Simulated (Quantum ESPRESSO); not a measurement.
# Collinear magnetic orders of Nd2SeO2 with Quantum ESPRESSO, part 2 of 2

A self-consistent run ends on one state, which hangs on the start. Several orders of Nd2SeO2 are started in Quantum ESPRESSO and their energies compared.

Quantum ESPRESSO 7.5; PBE with U = 6 eV on Nd f (atomic projectors); plane waves with SSSP 1.3 efficiency PBE potentials, no spin-orbit coupling.

So far, absolute magnetization (μB): step 2 (run 1, typed as ferro ++) 6.70.

## 3. Start 2: antiferro +−

pw.in reads:

```
&CONTROL
  calculation = 'scf'
  prefix = 'pwscf'
  outdir = './tmp'
  pseudo_dir = './pseudo'
  disk_io = 'nowf'
/
&SYSTEM
  ibrav = 0
  nat = 5
  ntyp = 4
  ecutwfc = 55
  ecutrho = 440
  nbnd = 48
  occupations = 'smearing'
  smearing = 'fd'
  degauss = 0.00734986
  nspin = 2
  starting_magnetization(1) = 0.2143
  starting_magnetization(2) = -0.2143
  starting_magnetization(3) = 0
  starting_magnetization(4) = 0
/
&ELECTRONS
  conv_thr = 1d-08
  electron_maxstep = 150
  mixing_beta = 0.5
  mixing_ndim = 12
/
ATOMIC_SPECIES
Nd1   144.2420 Nd.paw.z_14.atompaw.wentzcovitch.v1.2.upf
Nd2   144.2420 Nd.paw.z_14.atompaw.wentzcovitch.v1.2.upf
Se     78.9710 Se_pbe_v1.uspp.F.UPF
O      15.9990 O.pbe-n-kjpaw_psl.0.1.UPF
CELL_PARAMETERS angstrom
   3.9750000000    0.0000000000    0.0000000000
  -1.9875000000    3.4424509800    0.0000000000
   0.0000000000    0.0000000000    6.9850000000
ATOMIC_POSITIONS crystal
Nd1     0.3333333333    0.6666666667    0.2900000000
Nd2     0.6666666667    0.3333333333    0.7100000000
Se      0.0000000000    0.0000000000    0.0000000000
O       0.3333333333    0.6666666667    0.6200000000
O       0.6666666667    0.3333333333    0.3800000000
K_POINTS automatic
6 6 6 0 0 0
HUBBARD {atomic}
U Nd1-4f 6.0000
U Nd2-4f 6.0000
```

The run is started by

```sh
OMP_NUM_THREADS=1 mpirun -n 4 pw.x -nk 4 -in pw.in > pw.out
```

Log:

```text
[banner, memory and clock lines left out]
Program PWSCF v.7.5 starts

     file Nd.paw.z_14.atompaw.wentzcovitch.v1.2.upf: wavefunction(s)  6S 0P 5D 0D 0F renormalized
     file Nd.paw.z_14.atompaw.wentzcovitch.v1.2.upf: wavefunction(s)  6S 0P 5D 0D 0F renormalized
     file O.pbe-n-kjpaw_psl.0.1.UPF: wavefunction(s)  2P renormalized
     Message from routine setup:
     using ibrav=0 with symmetry is DISCOURAGED, use correct ibrav instead

     bravais-lattice index     =            0
     lattice parameter (alat)  =       7.5117  a.u.
     unit-cell volume          =     645.0122 (a.u.)^3
     number of atoms/cell      =            5
     number of atomic types    =            4
     number of electrons       =        46.00
     number of Kohn-Sham states=           48
     kinetic-energy cutoff     =      55.0000  Ry
     charge density cutoff     =     440.0000  Ry
     scf convergence threshold =      1.0E-08
     mixing beta               =       0.5000
     number of iterations used =           12  plain     mixing
     Exchange-correlation= SLA  PW   PBX  PBC
                           (   1   4   3   4   0   0   0)
     Hubbard projectors: atomic
     Hubbard parameters of DFT+U (Dudarev formulation) in eV:
     U(Nd1-4f) =  6.0000
     U(Nd2-4f) =  6.0000

     Internal variables: lda_plus_u =T, lda_plus_u_kind = 0

     Internal variables: orbital_resolved =F, hub_pot_fix =F, apply_U = F

     celldm(1)=   7.511661  celldm(2)=   0.000000  celldm(3)=   0.000000
     celldm(4)=   0.000000  celldm(5)=   0.000000  celldm(6)=   0.000000

     crystal axes: (cart. coord. in units of alat)
               a(1) = (   1.000000   0.000000   0.000000 )
               a(2) = (  -0.500000   0.866025   0.000000 )
               a(3) = (   0.000000   0.000000   1.757233 )

     reciprocal axes: (cart. coord. in units 2 pi/alat)
               b(1) = (  1.000000  0.577350 -0.000000 )
               b(2) = (  0.000000  1.154701  0.000000 )
               b(3) = (  0.000000 -0.000000  0.569077 )

     PseudoPot. # 1 for Nd read from file:
     Nd.paw.z_14.atompaw.wentzcovitch.v1.2.upf
     Pseudo is Projector augmented-wave + core cor, Zval = 14.0

     PseudoPot. # 2 for Nd read from file:
     Nd.paw.z_14.atompaw.wentzcovitch.v1.2.upf
     Pseudo is Projector augmented-wave + core cor, Zval = 14.0

     PseudoPot. # 3 for Se read from file:
     Se_pbe_v1.uspp.F.UPF
     Pseudo is Ultrasoft + core correction, Zval =  6.0

     PseudoPot. # 4 for O  read from file:
     O.pbe-n-kjpaw_psl.0.1.UPF
     Pseudo is Projector augmented-wave + core cor, Zval =  6.0

     atomic species   valence    mass     pseudopotential
     Nd1              14.00   144.24200     Nd( 1.00)
     Nd2              14.00   144.24200     Nd( 1.00)
     Se                6.00    78.97100     Se( 1.00)
     O                 6.00    15.99900     O ( 1.00)

     Starting magnetic structure
     atomic species   magnetization
     Nd1             0.214
     Nd2            -0.214
     Se              0.000
     O               0.000

      6 Sym. Ops. (no inversion) found

   Cartesian axes

     site n.     atom                  positions (alat units)
         1        Nd1    tau(   1) = (  -0.0000000   0.5773503   0.5095975  )
         2        Nd2    tau(   2) = (   0.5000000   0.2886751   1.2476352  )
         3        Se     tau(   3) = (   0.0000000   0.0000000   0.0000000  )
         4        O      tau(   4) = (  -0.0000000   0.5773503   1.0894843  )
         5        O      tau(   5) = (   0.5000000   0.2886751   0.6677484  )

     number of k points=    34  Fermi-Dirac smearing, width (Ry)=  0.0073
                       cart. coord. in units 2pi/alat
        k(    1) = (   0.0000000   0.0000000   0.0000000), wk =   0.0046296
        k(    2) = (   0.0000000   0.0000000   0.0948461), wk =   0.0092593
        k(    3) = (   0.0000000   0.0000000   0.1896922), wk =   0.0092593
        k(    4) = (   0.0000000   0.0000000  -0.2845383), wk =   0.0046296
        k(    5) = (   0.0000000   0.1924501   0.0000000), wk =   0.0277778
        [... 29 further k-points ...]

     Dense  grid:   100559 G-vectors     FFT dimensions: (  54,  54,  90)

     Smooth grid:    35541 G-vectors     FFT dimensions: (  36,  36,  64)

     Generating pointlists ...
     new r_m :   0.2392 (alat units)  1.7968 (a.u.) for type    1
     new r_m :   0.2392 (alat units)  1.7968 (a.u.) for type    2
     new r_m :   0.3177 (alat units)  2.3861 (a.u.) for type    3
     new r_m :   0.2392 (alat units)  1.7968 (a.u.) for type    4

     Initial potential from superposition of free atoms

     starting charge      45.9876, renormalised to      46.0000

     STARTING HUBBARD OCCUPATIONS:

     =================== HUBBARD OCCUPATIONS ===================
     ------------------------ ATOM    1 ------------------------
     Tr[ns(  1)] (up, down, total) =   3.00000  0.00000  3.00000
     Atomic magnetic moment for atom   1 =   3.00000
     [... lines left out ...]
     ------------------------ ATOM    2 ------------------------
     Tr[ns(  2)] (up, down, total) =   0.00000  3.00000  3.00000
     Atomic magnetic moment for atom   2 =  -3.00000
     [... lines left out ...]
     Number of occupied Hubbard levels =    6.0000

     Atomic wfc used for Hubbard projectors are NOT orthogonalized

     Starting wfcs are   76 randomized atomic wfcs
     Checking if some PAW data can be deallocated...

     Self-consistent Calculation

     iteration #  1     ecut=    55.00 Ry     beta= 0.50
     Davidson diagonalization with overlap
     ethr =  1.00E-02,  avg # of iterations =  6.6

     =================== HUBBARD OCCUPATIONS ===================
     ------------------------ ATOM    1 ------------------------
     Tr[ns(  1)] (up, down, total) =   3.55010  0.05964  3.60975
     Atomic magnetic moment for atom   1 =   3.49046
     [... lines left out ...]
     ------------------------ ATOM    2 ------------------------
     Tr[ns(  2)] (up, down, total) =   0.05926  2.62020  2.67946
     Atomic magnetic moment for atom   2 =  -2.56093
     [... lines left out ...]
     Number of occupied Hubbard levels =    6.2892

     total energy              =   -1200.83682185 Ry
     estimated scf accuracy    <       1.77823355 Ry

     total magnetization       =     0.95 Bohr mag/cell
     absolute magnetization    =     6.39 Bohr mag/cell

     iteration #  2     ecut=    55.00 Ry     beta= 0.50
     Davidson diagonalization with overlap
     ethr =  3.87E-03,  avg # of iterations =  2.0

     total energy              =   -1195.40406025 Ry
     estimated scf accuracy    <     110.41565873 Ry

     total magnetization       =    -0.97 Bohr mag/cell
     absolute magnetization    =     1.18 Bohr mag/cell

     [... further iterations left out ...]

     iteration #119     ecut=    55.00 Ry     beta= 0.50
     Davidson diagonalization with overlap
     ethr =  3.27E-10,  avg # of iterations =  3.4

     total energy              =   -1202.25900870 Ry
     estimated scf accuracy    <       0.00000006 Ry

     total magnetization       =     0.02 Bohr mag/cell
     absolute magnetization    =     6.29 Bohr mag/cell

     iteration #120     ecut=    55.00 Ry     beta= 0.50
     Davidson diagonalization with overlap
     ethr =  1.31E-10,  avg # of iterations =  3.7

     Magnetic moment per site  (integrated on atomic sphere of radius R)
     atom   1 (R=0.239)  charge=  9.3572  magn=  2.9348
     atom   2 (R=0.239)  charge=  9.3274  magn= -2.8694
     atom   3 (R=0.318)  charge=  5.2474  magn= -0.0201
     atom   4 (R=0.239)  charge=  6.1442  magn=  0.0005
     atom   5 (R=0.239)  charge=  6.1405  magn= -0.0479

     End of self-consistent calculation

     =================== HUBBARD OCCUPATIONS ===================
     ------------------------ ATOM    1 ------------------------
     Tr[ns(  1)] (up, down, total) =   3.16152  0.07889  3.24041
     Atomic magnetic moment for atom   1 =   3.08264
     [... lines left out ...]
     ------------------------ ATOM    2 ------------------------
     Tr[ns(  2)] (up, down, total) =   0.08459  3.05759  3.14217
     Atomic magnetic moment for atom   2 =  -2.97300
     [... lines left out ...]
     Number of occupied Hubbard levels =    6.3826

     [... lines left out ...]
     the Fermi energy is    10.4335 ev

!    total energy              =   -1202.25901582 Ry
     estimated scf accuracy    <          6.2E-09 Ry
     smearing contrib. (-TS)   =      -0.01048209 Ry
     internal energy E=F+TS    =   -1202.24853373 Ry

     The total energy is F=E-TS. E is the sum of the following terms:
     one-electron contribution =     -83.34714255 Ry
     hartree contribution      =      78.20379898 Ry
     xc contribution           =     -73.17754521 Ry
     ewald contribution        =    -245.61969757 Ry
     Hubbard energy            =       0.17073521 Ry
     one-center paw contrib.   =    -878.47868259 Ry

     total magnetization       =     0.02 Bohr mag/cell
     absolute magnetization    =     6.29 Bohr mag/cell

     convergence has been achieved in 120 iterations
```

The job ended after 21 min (4 MPI ranks of Arm Neoverse V1, shared host; peak memory 1.7 GiB).

Spin moment in the atom's sphere by atom:

```tsv
atom	spin moment in the atom's sphere (μB)
Nd1	2.93
Nd2	-2.87
Se3	-0.02
O4	0.00
O5	-0.05
```

This step gave:

| Quantity | Value |
| --- | --- |
| smearing term TS | 0.1426 eV |
| magnetization | 0.018 μB |
| absolute magnetization | 6.292 μB |
| final state | antiferromagnetic |

Spin density in the ac plane at fractional y = 0.333, with atoms of Nd and O within 0.2 Å of it.

Ten even steps from '_' (-4.1 e/Å³) to '@' (0.0 e/Å³), each cell a mean:
```
@@@@@@@@@@@@@@@@@@@@@@@@@@@@
@@@@@@@@@@@@@@@@@@@@@@@@@@@@
@@@@@@@@@@@@@@@@@@@@@@@@@@@@
@@@@@@@@@@@@@@@@@@@@@@@@@@@@
@@@@@@@@@@@@@@@@%%##%%@@@@@@
@@@@@@@@@@@@@@%%++--==%%@@@@
@@@@@@@@@@@@@@##::__::**@@@@
@@@@@@@@@@@@@@%%==..--##@@@@
@@@@@@@@@@@@@@@@##****%%@@@@
@@@@@@@@@@@@@@@@@@@@@@@@@@@@
@@@@@@@@@@@@@@@@@@@@@@@@@@@@
@@@@@@@@@@@@@@@@@@@@@@@@@@@@
@@@@@@@@@@@@@@@@@@@@@@@@@@@@
@@@@@@@@@@@@@@@@@@@@@@@@@@@@
@@@@@@@@@@@@@@@@@@@@@@@@@@@@
@@@@@@@@@@@@@@@@@@@@@@@@@@@@
@@@@@@@@@@@@@@@@@@@@@@@@@@@@
@@@@@@@@@@@@@@@@@@@@@@@@@@@@
@@@@@@@@@@@@@@@@@@@@@@@@@@@@
@@@@@@@@@@@@@@@@@@@@@@@@@@@@
@@@@@@@@@@@@@@@@@@@@@@@@@@@@
@@@@@@@@@@@@@@@@@@@@@@@@@@@@
@@@@@@@@@@@@@@@@@@@@@@@@@@@@
@@@@@@@@@@@@@@@@@@@@@@@@@@@@
```
Columns run along a (4.0 Å), rows up along c (7.0 Å). Atoms in or near the plane, at fractional coordinates: Nd at (0.67, 0.71), O at (0.67, 0.38).

Valence density in the ac plane at fractional y = 0.333, with atoms of Nd and O within 0.2 Å of it. It is the smooth field of the valence electrons, not physical close to the nuclei.

Ten even steps from '0' (0.0 e/Å³) to '9' (6.3 e/Å³), each cell a mean:
```
00000000000000
00000000000000
00000000000000
00000000111000
00000002343200
00000013676310
00000014787520
00000014677420
00000012455310
00000001222100
00000000000000
00000000010000
00000001232100
00000002586200
00000003899410
00000002697300
00000001232100
00000000000000
00000000000000
00000000000000
00000000000000
00000000000000
00000000000000
00000000000000
```
Columns run along a (4.0 Å), rows up along c (7.0 Å). Atoms in or near the plane, at fractional coordinates: Nd at (0.67, 0.71), O at (0.67, 0.38).

## 4. Start 3: no spin polarisation

pw.in reads:

```
&CONTROL
  calculation = 'scf'
  prefix = 'pwscf'
  outdir = './tmp'
  pseudo_dir = './pseudo'
  disk_io = 'nowf'
/
&SYSTEM
  ibrav = 0
  nat = 5
  ntyp = 3
  ecutwfc = 55
  ecutrho = 440
  nbnd = 48
  occupations = 'smearing'
  smearing = 'fd'
  degauss = 0.00734986
/
&ELECTRONS
  conv_thr = 1d-08
  electron_maxstep = 150
  mixing_beta = 0.5
  mixing_ndim = 12
/
ATOMIC_SPECIES
Nd    144.2420 Nd.paw.z_14.atompaw.wentzcovitch.v1.2.upf
Se     78.9710 Se_pbe_v1.uspp.F.UPF
O      15.9990 O.pbe-n-kjpaw_psl.0.1.UPF
CELL_PARAMETERS angstrom
   3.9750000000    0.0000000000    0.0000000000
  -1.9875000000    3.4424509800    0.0000000000
   0.0000000000    0.0000000000    6.9850000000
ATOMIC_POSITIONS crystal
Nd      0.3333333333    0.6666666667    0.2900000000
Nd      0.6666666667    0.3333333333    0.7100000000
Se      0.0000000000    0.0000000000    0.0000000000
O       0.3333333333    0.6666666667    0.6200000000
O       0.6666666667    0.3333333333    0.3800000000
K_POINTS automatic
6 6 6 0 0 0
HUBBARD {atomic}
U Nd-4f 6.0000
```

Log:

```text
     [... lines left out ...]
Program PWSCF v.7.5 starts
     [... lines left out ...]
     number of atoms/cell      =            5
     [... lines left out ...]
     number of electrons       =        46.00
     number of Kohn-Sham states=           48
     kinetic-energy cutoff     =      55.0000  Ry
     charge density cutoff     =     440.0000  Ry
     scf convergence threshold =      1.0E-08
     [... lines left out ...]
     12 Sym. Ops., with inversion, found
     [... lines left out ...]
     number of k points=    34  Fermi-Dirac smearing, width (Ry)=  0.0073
     [... lines left out ...]
     iteration # 56     ecut=    55.00 Ry     beta= 0.50
     [... lines left out ...]
     Tr[ns(  1)] =   3.31069
     [... lines left out ...]
     Tr[ns(  2)] =   3.31069
     [... lines left out ...]
     the Fermi energy is    10.5698 ev
!    total energy              =   -1201.69670538 Ry
     estimated scf accuracy    <          6.9E-09 Ry
     smearing contrib. (-TS)   =      -0.02433512 Ry
     [... lines left out ...]
     convergence has been achieved in  56 iterations
```

The job ended after 4.9 min (4 MPI ranks; peak memory 1.5 GiB).

Read from the output:

```
smearing term TS : 0.3311 eV
final state      : non-magnetic (no spin polarisation)
```

## 5. The states side by side

An order is kept where moments of 0.15 μB or more survive with the typed signs; meshes match where a doubled cell samples the same k points as the first cell.

Orders:

```tsv
start	final state	typed order kept	energy over the lowest (meV a seeded atom)	largest site moment (μB)	net moment (μB a cell of the first run)	mesh matched	CPU time (s)
ferro ++	ferromagnetic	yes	502.4	2.979	6.003	yes	1344
antiferro +-	antiferromagnetic	yes	0	2.935	0.01819	yes	4923
no spin polarisation	non-magnetic	-	3825	0	0	yes	1183
```

## 6. Fillings of the first corrected shells

```tsv
start	type	spin	occupation numbers
ferro ++	Nd	up	0.011 0.011 0.018 0.590 0.590 0.997 0.999
ferro ++	Nd	down	0.008 0.008 0.009 0.009 0.011 0.011 0.021
ferro ++	Nd	up	0.011 0.011 0.018 0.590 0.590 0.997 0.999
ferro ++	Nd	down	0.008 0.008 0.009 0.009 0.011 0.011 0.021
antiferro +-	Nd1	up	0.015 0.015 0.029 0.504 0.602 0.999 0.999
antiferro +-	Nd1	down	0.008 0.008 0.008 0.008 0.012 0.012 0.023
antiferro +-	Nd2	up	0.009 0.009 0.010 0.010 0.012 0.012 0.023
antiferro +-	Nd2	down	0.011 0.014 0.014 0.021 0.997 1.000 1.000
```

## 7. What came out

- moments, largest by run: 2.98, 2.93, 0 μB
- spread of the energies of the runs with moments: 502 meV a seeded atom

Under a U these runs seem to end in unlike orbital states: the fillings of their corrected shells differ, or their energies lie too far apart for exchange alone. The differences are then no exchange energies, and the ranking says little of the magnetic order. Seeding all runs from one set of occupation matrices is the usual remedy. Open 4f shells have many stationary orbital fillings, so the state need not be the lowest, and spin-only moments miss the orbital part. Energies are free energies at an electronic temperature of 1160 K, which lowers moments and differences where the moments are itinerant.

[Logs and program files are shortened in this print: banners, set-up blocks, solver, clock and traceback lines can be left out without a mark of their own.]

[Logs are printed without paths, hosts, clocks, repeated set-up lines and the standing remarks that a program may print on its own settings, such as how far it seeks lower states.]

[Hosts, paths, dates, database ids (printed as entryN), source tags and the programs' standing remarks are cut or masked in the printed files.]

[Where a cell is said to come from a database of computed structures, the database is the Materials Project.]
